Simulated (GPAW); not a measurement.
**GaS (P6_3/mmc): G0W0 with GPAW, start to end**

Aim: the G0W0 gap of GaS (P6_3/mmc) on LDA, step by step.

Method: LDA and many-body steps on it, plane waves, in GPAW 26.7.0.

**The experiments to reproduce.**

- Gap 3.05 eV: direct gap; 77 K; bulk crystal (earlier work) (quoted in “Vapor-liquid-solid growth of highly-mismatched semiconductor nanowires with high-fidelity van der Waals layer stacking”, 2022, arxiv:2211.03366).

- Gap 2.52 eV: optical gap from photocurrent edge; photoconductivity spectroscopy; bulk crystal (thick flake, 300-350 nm, on Au electrodes) (“Growth and Liquid-Phase Exfoliation of GaSe1−xSx Crystals”, 2022, pmc:9605154).

- Gap 2.58 eV: indirect gap from Tauc plot; optical absorption, Tauc plot; 300 K; bulk crystal (layered crystal grown by chemical vapour transport with I2) (“Photoelectric Properties of GaS1−xSex (0 ≤ x ≤ 1) Layered Crystals”, 2024, pmc:11054839).

This is a report of a sequence of runs, with most program output left out.

## (1) The starting structure

The structure is hexagonal, space group P6_3/mmc (No. 194). Conventional cell: a = 3.585 Å, b = 3.585 Å, c = 15.500 Å, α = 90.00°, β = 90.00°, γ = 120.00°. Nearest to Ga lie 3 S at 2.34 Å and 1 Ga at 2.48 Å. S has 3 Ga at 2.34 Å nearest. Farther neighbours and most contacts between anions are not listed.

The cell and positions come from the Crystallography Open Database and are kept as given unless a step says otherwise.

## (2) Ground state

This step: GPAW 26.7.0; DFT, LDA, plane waves, PAW.

The ground-state density comes first.

run.py reads:

```python
import json
import numpy as np
from gpaw.mpi import world
from ase import Atoms
from gpaw import GPAW, PW, FermiDirac

atoms = Atoms(['Ga', 'Ga', 'Ga', 'Ga', 'S', 'S', 'S', 'S'],
    cell=[[3.5850000000, 0.0000000000, 0.0000000000],
      [-1.7925000000, 3.1047010726, 0.0000000000],
      [0.0000000000, 0.0000000000, 15.5000000000]],
    scaled_positions=[[0.3333333333, 0.6666666667, 0.1700000000],
      [0.6666666667, 0.3333333333, 0.6700000000],
      [0.3333333333, 0.6666666667, 0.3300000000],
      [0.6666666667, 0.3333333333, 0.8300000000],
      [0.3333333333, 0.6666666667, 0.6000000000],
      [0.6666666667, 0.3333333333, 0.1000000000],
      [0.3333333333, 0.6666666667, 0.9000000000],
      [0.6666666667, 0.3333333333, 0.4000000000]],
    pbc=(True, True, True))
calc = GPAW(mode=PW(450),
    xc='LDA',
    kpts={'size': (6, 6, 2), 'gamma': True},
    occupations=FermiDirac(0.001),
    nbands=-10,
    convergence={'density': 1e-6, 'bands': -3},
    maxiter=100,
    txt='gs.txt')
atoms.calc = calc
res = {'energy': atoms.get_potential_energy()}
kpts = calc.get_ibz_k_points()
res['kpts'] = kpts
res['eigenvalues'] = [calc.get_eigenvalues(kpt=k) for k in range(len(kpts))]
res['n_electrons'] = calc.get_number_of_electrons()
calc.write('gs.gpw')

if world.rank == 0:
    with open('result.json', 'w') as f:
        json.dump(res, f, default=lambda x: x.tolist())
```

Launch:

```
$ mpirun -n 4 gpaw python run.py
```

Elapsed: 14 s, on 4 MPI ranks of Arm Neoverse V1, shared host; peak memory 0.78 GiB.

This step gave:

| Item | Value |
| --- | --- |
| total energy | -38.13 eV |
| gap | 1.421 eV |
| k of the valence top | 0, 0, 0 |
| k of the conduction bottom | 0.5, 0.5, 0 |
| least direct gap | 1.426 eV |

The gap is indirect, with the least direct gap 0.005 eV higher.

## (3) Bands along the symmetry lines

The cheap functional maps the bands first; the places of the edges decide which points the dearer methods must see.

run.py reads:

```python
import json
import numpy as np
from gpaw.mpi import world
from gpaw import GPAW

path = [[0.000000, 0.000000, 0.000000],
    [0.062500, 0.000000, 0.000000],
    [0.125000, 0.000000, 0.000000],
    [0.187500, 0.000000, 0.000000],
    [0.250000, 0.000000, 0.000000],
    [0.312500, 0.000000, 0.000000],
    [0.375000, 0.000000, 0.000000],
    [0.437500, 0.000000, 0.000000],
    [0.500000, 0.000000, 0.000000],
    [0.479167, 0.041667, 0.000000],
    [0.458333, 0.083333, 0.000000],
    [0.437500, 0.125000, 0.000000],
    [0.416667, 0.166667, 0.000000],
    [0.395833, 0.208333, 0.000000],
    [0.375000, 0.250000, 0.000000],
    [0.354167, 0.291667, 0.000000],
    [0.333333, 0.333333, 0.000000],
    [0.291667, 0.291667, 0.000000],
    [0.250000, 0.250000, 0.000000],
    [0.208333, 0.208333, 0.000000],
    [0.166667, 0.166667, 0.000000],
    [0.125000, 0.125000, 0.000000],
    [0.083333, 0.083333, 0.000000],
    [0.041667, 0.041667, 0.000000],
    [0.000000, 0.000000, 0.000000],
    [0.000000, 0.000000, 0.062500],
    [0.000000, 0.000000, 0.125000],
    [0.000000, 0.000000, 0.187500],
    [0.000000, 0.000000, 0.250000],
    [0.000000, 0.000000, 0.312500],
    [0.000000, 0.000000, 0.375000],
    [0.000000, 0.000000, 0.437500],
    [0.000000, 0.000000, 0.500000],
    [0.062500, 0.000000, 0.500000],
    [0.125000, 0.000000, 0.500000],
    [0.187500, 0.000000, 0.500000],
    [0.250000, 0.000000, 0.500000],
    [0.312500, 0.000000, 0.500000],
    [0.375000, 0.000000, 0.500000],
    [0.437500, 0.000000, 0.500000],
    [0.500000, 0.000000, 0.500000],
    [0.479167, 0.041667, 0.500000],
    [0.458333, 0.083333, 0.500000],
    [0.437500, 0.125000, 0.500000],
    [0.416667, 0.166667, 0.500000],
    [0.395833, 0.208333, 0.500000],
    [0.375000, 0.250000, 0.500000],
    [0.354167, 0.291667, 0.500000],
    [0.333333, 0.333333, 0.500000],
    [0.291667, 0.291667, 0.500000],
    [0.250000, 0.250000, 0.500000],
    [0.208333, 0.208333, 0.500000],
    [0.166667, 0.166667, 0.500000],
    [0.125000, 0.125000, 0.500000],
    [0.083333, 0.083333, 0.500000],
    [0.041667, 0.041667, 0.500000],
    [0.000000, 0.000000, 0.500000],
    [0.500000, 0.000000, 0.500000],
    [0.500000, 0.000000, 0.437500],
    [0.500000, 0.000000, 0.375000],
    [0.500000, 0.000000, 0.312500],
    [0.500000, 0.000000, 0.250000],
    [0.500000, 0.000000, 0.187500],
    [0.500000, 0.000000, 0.125000],
    [0.500000, 0.000000, 0.062500],
    [0.500000, 0.000000, 0.000000],
    [0.333333, 0.333333, 0.500000],
    [0.333333, 0.333333, 0.437500],
    [0.333333, 0.333333, 0.375000],
    [0.333333, 0.333333, 0.312500],
    [0.333333, 0.333333, 0.250000],
    [0.333333, 0.333333, 0.187500],
    [0.333333, 0.333333, 0.125000],
    [0.333333, 0.333333, 0.062500],
    [0.333333, 0.333333, 0.000000]]
calc = GPAW('gs.gpw').fixed_density(kpts=path,
    symmetry='off',
    nbands=28,
    convergence={'bands': 24},
    txt='bands.txt')
res = {}
kpts = calc.get_ibz_k_points()
res['kpts'] = kpts
res['eigenvalues'] = [calc.get_eigenvalues(kpt=k) for k in range(len(kpts))]
res['n_electrons'] = calc.get_number_of_electrons()

if world.rank == 0:
    with open('result.json', 'w') as f:
        json.dump(res, f, default=lambda x: x.tolist())
```

Launch:

```
$ mpirun -n 4 gpaw python run.py
```

The job ended after 39 s (4 MPI ranks; peak memory 0.99 GiB; 2.6 min of CPU time).

Numbers from this step:

```
gap                        : 1.420 eV
k of the valence top       : 0, 0, 0
k of the conduction bottom : 0.5, 0, 0.0625
least direct gap           : 1.426 eV
```

The gap is 1.420 eV, −0.001 eV from the run before at this level.

Electronic bands along the path, in eV, zero at the top of the highest filled band:

```tsv
point	band 15	band 16	band 17	band 18	band 19	band 20	band 21	band 22
Γ	-1.54	-1.46	-1.46	0.00	1.43	2.17	2.63	2.85
halfway	-2.28	-2.11	-1.04	-0.60	2.19	2.61	2.64	2.72
M	-2.63	-2.38	-2.26	-1.67	1.42	1.48	1.92	2.21
halfway	-2.73	-2.26	-2.20	-1.67	2.15	2.17	2.31	2.97
K	-2.39	-2.39	-1.98	-1.98	1.63	2.20	3.04	3.04
halfway	-2.72	-2.34	-0.98	-0.78	2.84	3.00	3.10	3.23
Γ	-1.54	-1.46	-1.46	0.00	1.43	2.17	2.63	2.85
halfway	-1.47	-1.47	-1.30	-0.26	1.61	2.11	2.65	2.80
A	-1.49	-1.49	-0.78	-0.78	1.91	1.91	2.72	2.72
halfway	-2.16	-2.16	-0.76	-0.76	2.35	2.35	2.70	2.70
L	-2.60	-2.60	-1.96	-1.96	1.63	1.63	1.87	1.87
halfway	-2.46	-2.46	-1.88	-1.88	2.16	2.16	2.59	2.59
H	-2.59	-2.59	-1.85	-1.85	1.87	1.87	2.92	2.92
halfway	-2.78	-2.78	-0.84	-0.84	2.95	2.95	3.14	3.14
A	-1.49	-1.49	-0.78	-0.78	1.91	1.91	2.72	2.72
jump to L	-2.60	-2.60	-1.96	-1.96	1.63	1.63	1.87	1.87
halfway	-2.65	-2.44	-2.17	-1.76	1.46	1.62	1.83	2.11
M	-2.63	-2.38	-2.26	-1.67	1.42	1.48	1.92	2.21
jump to H	-2.59	-2.59	-1.85	-1.85	1.87	1.87	2.92	2.92
halfway	-2.49	-2.49	-1.91	-1.91	1.70	2.09	2.98	2.98
K	-2.39	-2.39	-1.98	-1.98	1.63	2.20	3.04	3.04
```

## (4) Empty states on the mesh, 6×6×1 mesh, 1118 bands

The sums over transitions need many empty states on a uniform mesh; this step solves for them.

run.py reads:

```python
import json
import numpy as np
from gpaw.mpi import world
from gpaw import GPAW

calc = GPAW('gs.gpw').fixed_density(kpts={'size': (6, 6, 1), 'gamma': True},
    parallel={'domain': 1, 'band': 1},
    txt='nscf.txt')
calc.diagonalize_full_hamiltonian(nbands=1118)
calc.write('full.gpw', mode='all')
res = {}
kpts = calc.get_ibz_k_points()
res['kpts'] = kpts
res['eigenvalues'] = [calc.get_eigenvalues(kpt=k) for k in range(len(kpts))]
res['n_electrons'] = calc.get_number_of_electrons()

if world.rank == 0:
    with open('result.json', 'w') as f:
        json.dump(res, f, default=lambda x: x.tolist())
```

Launch:

```
$ mpirun -n 4 gpaw python run.py
```

Elapsed: 2 min, on 4 MPI ranks; peak memory 5 GiB; 8.1 min of CPU time.

Numbers from this step:

| Property | Result |
| --- | --- |
| gap | 1.421 eV |
| k of the valence top | 0, 0, 0 |
| k of the conduction bottom | 0.5, 0.5, 0 |
| least direct gap | 1.426 eV |
| k points computed | 7 |
| lowest point of the top converged band, above the valence top | 188.0345 eV |

On this mesh the gap is 1.421 eV.

## (5) Screening and self-energy, 6×6×1 mesh, 514 bands, screening to 120 eV

Now the one-shot GW correction: screening in the RPA, then the self-energy of the levels asked for.

This step: G0W0 on LDA, plane waves, PAW.

run.py reads:

```python
import json
import numpy as np
from gpaw.mpi import world
from gpaw.response.g0w0 import G0W0

gw = G0W0('full.gpw',
    filename='gw',
    kpts=[0, 6],
    bands=(16, 20),
    ecut=120,
    nbands=514,
    integrate_gamma='WS',
    ppa=True)
gw.calculate()
res = {mode: {k: v for k, v in r.items() if k != 'sigma_eskwn'}
       for mode, r in gw.all_results.items()}

if world.rank == 0:
    with open('result.json', 'w') as f:
        json.dump(res, f, default=lambda x: x.tolist())
```

Launch:

```
$ mpirun -n 4 gpaw python run.py
```

Elapsed: 8.4 min, on 4 MPI ranks; peak memory 2.9 GiB.

This step gave:

| Property | Result |
| --- | --- |
| G0W0 gap on the points computed | 2.360 eV |
| least direct G0W0 gap on the computed points | 2.872 eV |
| Z at the valence top | 0.7767 |
| Z at the conduction bottom | 0.8026 |
| starting gap on the mesh | 1.421 eV |
| k of the valence top | 0, 0, 0 |
| k of the conduction bottom | 0.5, 0.5, 0 |

The gap on the mesh goes from 1.42 eV to 2.36 eV, a correction of +0.94 eV.

Limits: finite bands, cutoff and mesh; no spin-orbit coupling; coarse k mesh. v1 is the top filled band, c1 the lowest empty one. The levels before and after the correction (eV, zero at the valence-band top of each column):

```tsv
	conduction bottom	valence top
Kohn-Sham	1.42	0.00
G0W0	2.36	0.00
```

```tsv
	level	energy (eV)
Kohn-Sham	Γ v2	-1.460
Kohn-Sham	Γ v1	0.000
Kohn-Sham	Γ c1	1.426
Kohn-Sham	Γ c2	2.173
Kohn-Sham	(0.5 0.5 0) v2	-2.258
Kohn-Sham	(0.5 0.5 0) v1	-1.673
Kohn-Sham	(0.5 0.5 0) c1	1.421
Kohn-Sham	(0.5 0.5 0) c2	1.480
G0W0	Γ v2	-1.498
G0W0	Γ v1	0.000
G0W0	Γ c1	2.872
G0W0	Γ c2	3.596
G0W0	(0.5 0.5 0) v2	-2.291
G0W0	(0.5 0.5 0) v1	-1.684
G0W0	(0.5 0.5 0) c1	2.360
G0W0	(0.5 0.5 0) c2	2.871
```

## (6) Where the time went

Times are wall times on 4 MPI ranks of Arm Neoverse V1, shared host, good to a factor of about two.

```tsv
step	time	share	memory (GiB)
ground state	14 s	2 %	0.78
bands along the symmetry lines	39 s	6 %	0.99
empty states on the mesh	2 min	18 %	5.0
screening and self-energy	8.4 min	74 %	2.9
```

## (7) What came out

* LDA gap: 1.42 eV, indirect (only 6 meV under the direct gap)
* G0W0 gap on the mesh: 2.36 eV
* GW settings: 6×6×1 mesh, 514 bands, screening to 120 eV, Godby-Needs plasmon pole
* known limits: not at the basis limit; no spin-orbit coupling; coarse k mesh

What this shows: G0W0 moves the gap on the mesh from 1.42 eV to 2.36 eV (+0.94 eV), with Z of 0.78 and 0.80 at the edges. Only 2 of the mesh's irreducible points were corrected, so a valley elsewhere could overtake. The dearest step here is «screening and self-energy». Against experiment, by G0W0@LDA: the direct gap of 2.87 eV lies −0.18 eV from the measured 3.05 eV (direct, 77 K, quoted 2022); the gap of 2.36 eV lies −0.16 eV from the measured 2.52 eV (optical, 2022); the gap of 2.36 eV lies −0.22 eV from the measured 2.58 eV (indirect, 300 K, 2024). An exciton line or allowed optical edge lies below the quasiparticle gap by the binding energy; a forbidden edge can push the onset above it. The calculation has static nuclei and no excitons; a measured gap holds zero-point and thermal motion, which mostly lowers it. Bands and cutoff are finite, so the gap is not at the basis limit. The miss can reach some tenths of an eV and take either sign; the mesh is an error of its own. These stock PAW sets were not made for GW; the filled d or f shell of Ga lies in the frozen core, which bears on start and correction. In the G0W0 run levels were corrected at 2 k points alone, so a gap called «on the mesh» is the least over those, and an edge elsewhere would be missed. The 6×6×1 mesh is coarse for this cell, which bears on the long-range parts of exchange and screening. The many-body steps are scalar-relativistic: spin-orbit coupling is not in them.

[Paths, hosts, dates, memory and timing lines, banners, echoed tables and standing remarks are left out of the program output.]

[Logs are printed without paths, hosts, clocks, repeated set-up lines and the standing remarks that a program may print on its own settings, such as how far it seeks lower states.]

[Runs of the session that timed out or met a known fault of the program may be left out.]

[Hosts, paths, dates, database ids (printed as entryN), source tags and the programs' standing remarks are cut or masked in the printed files.]
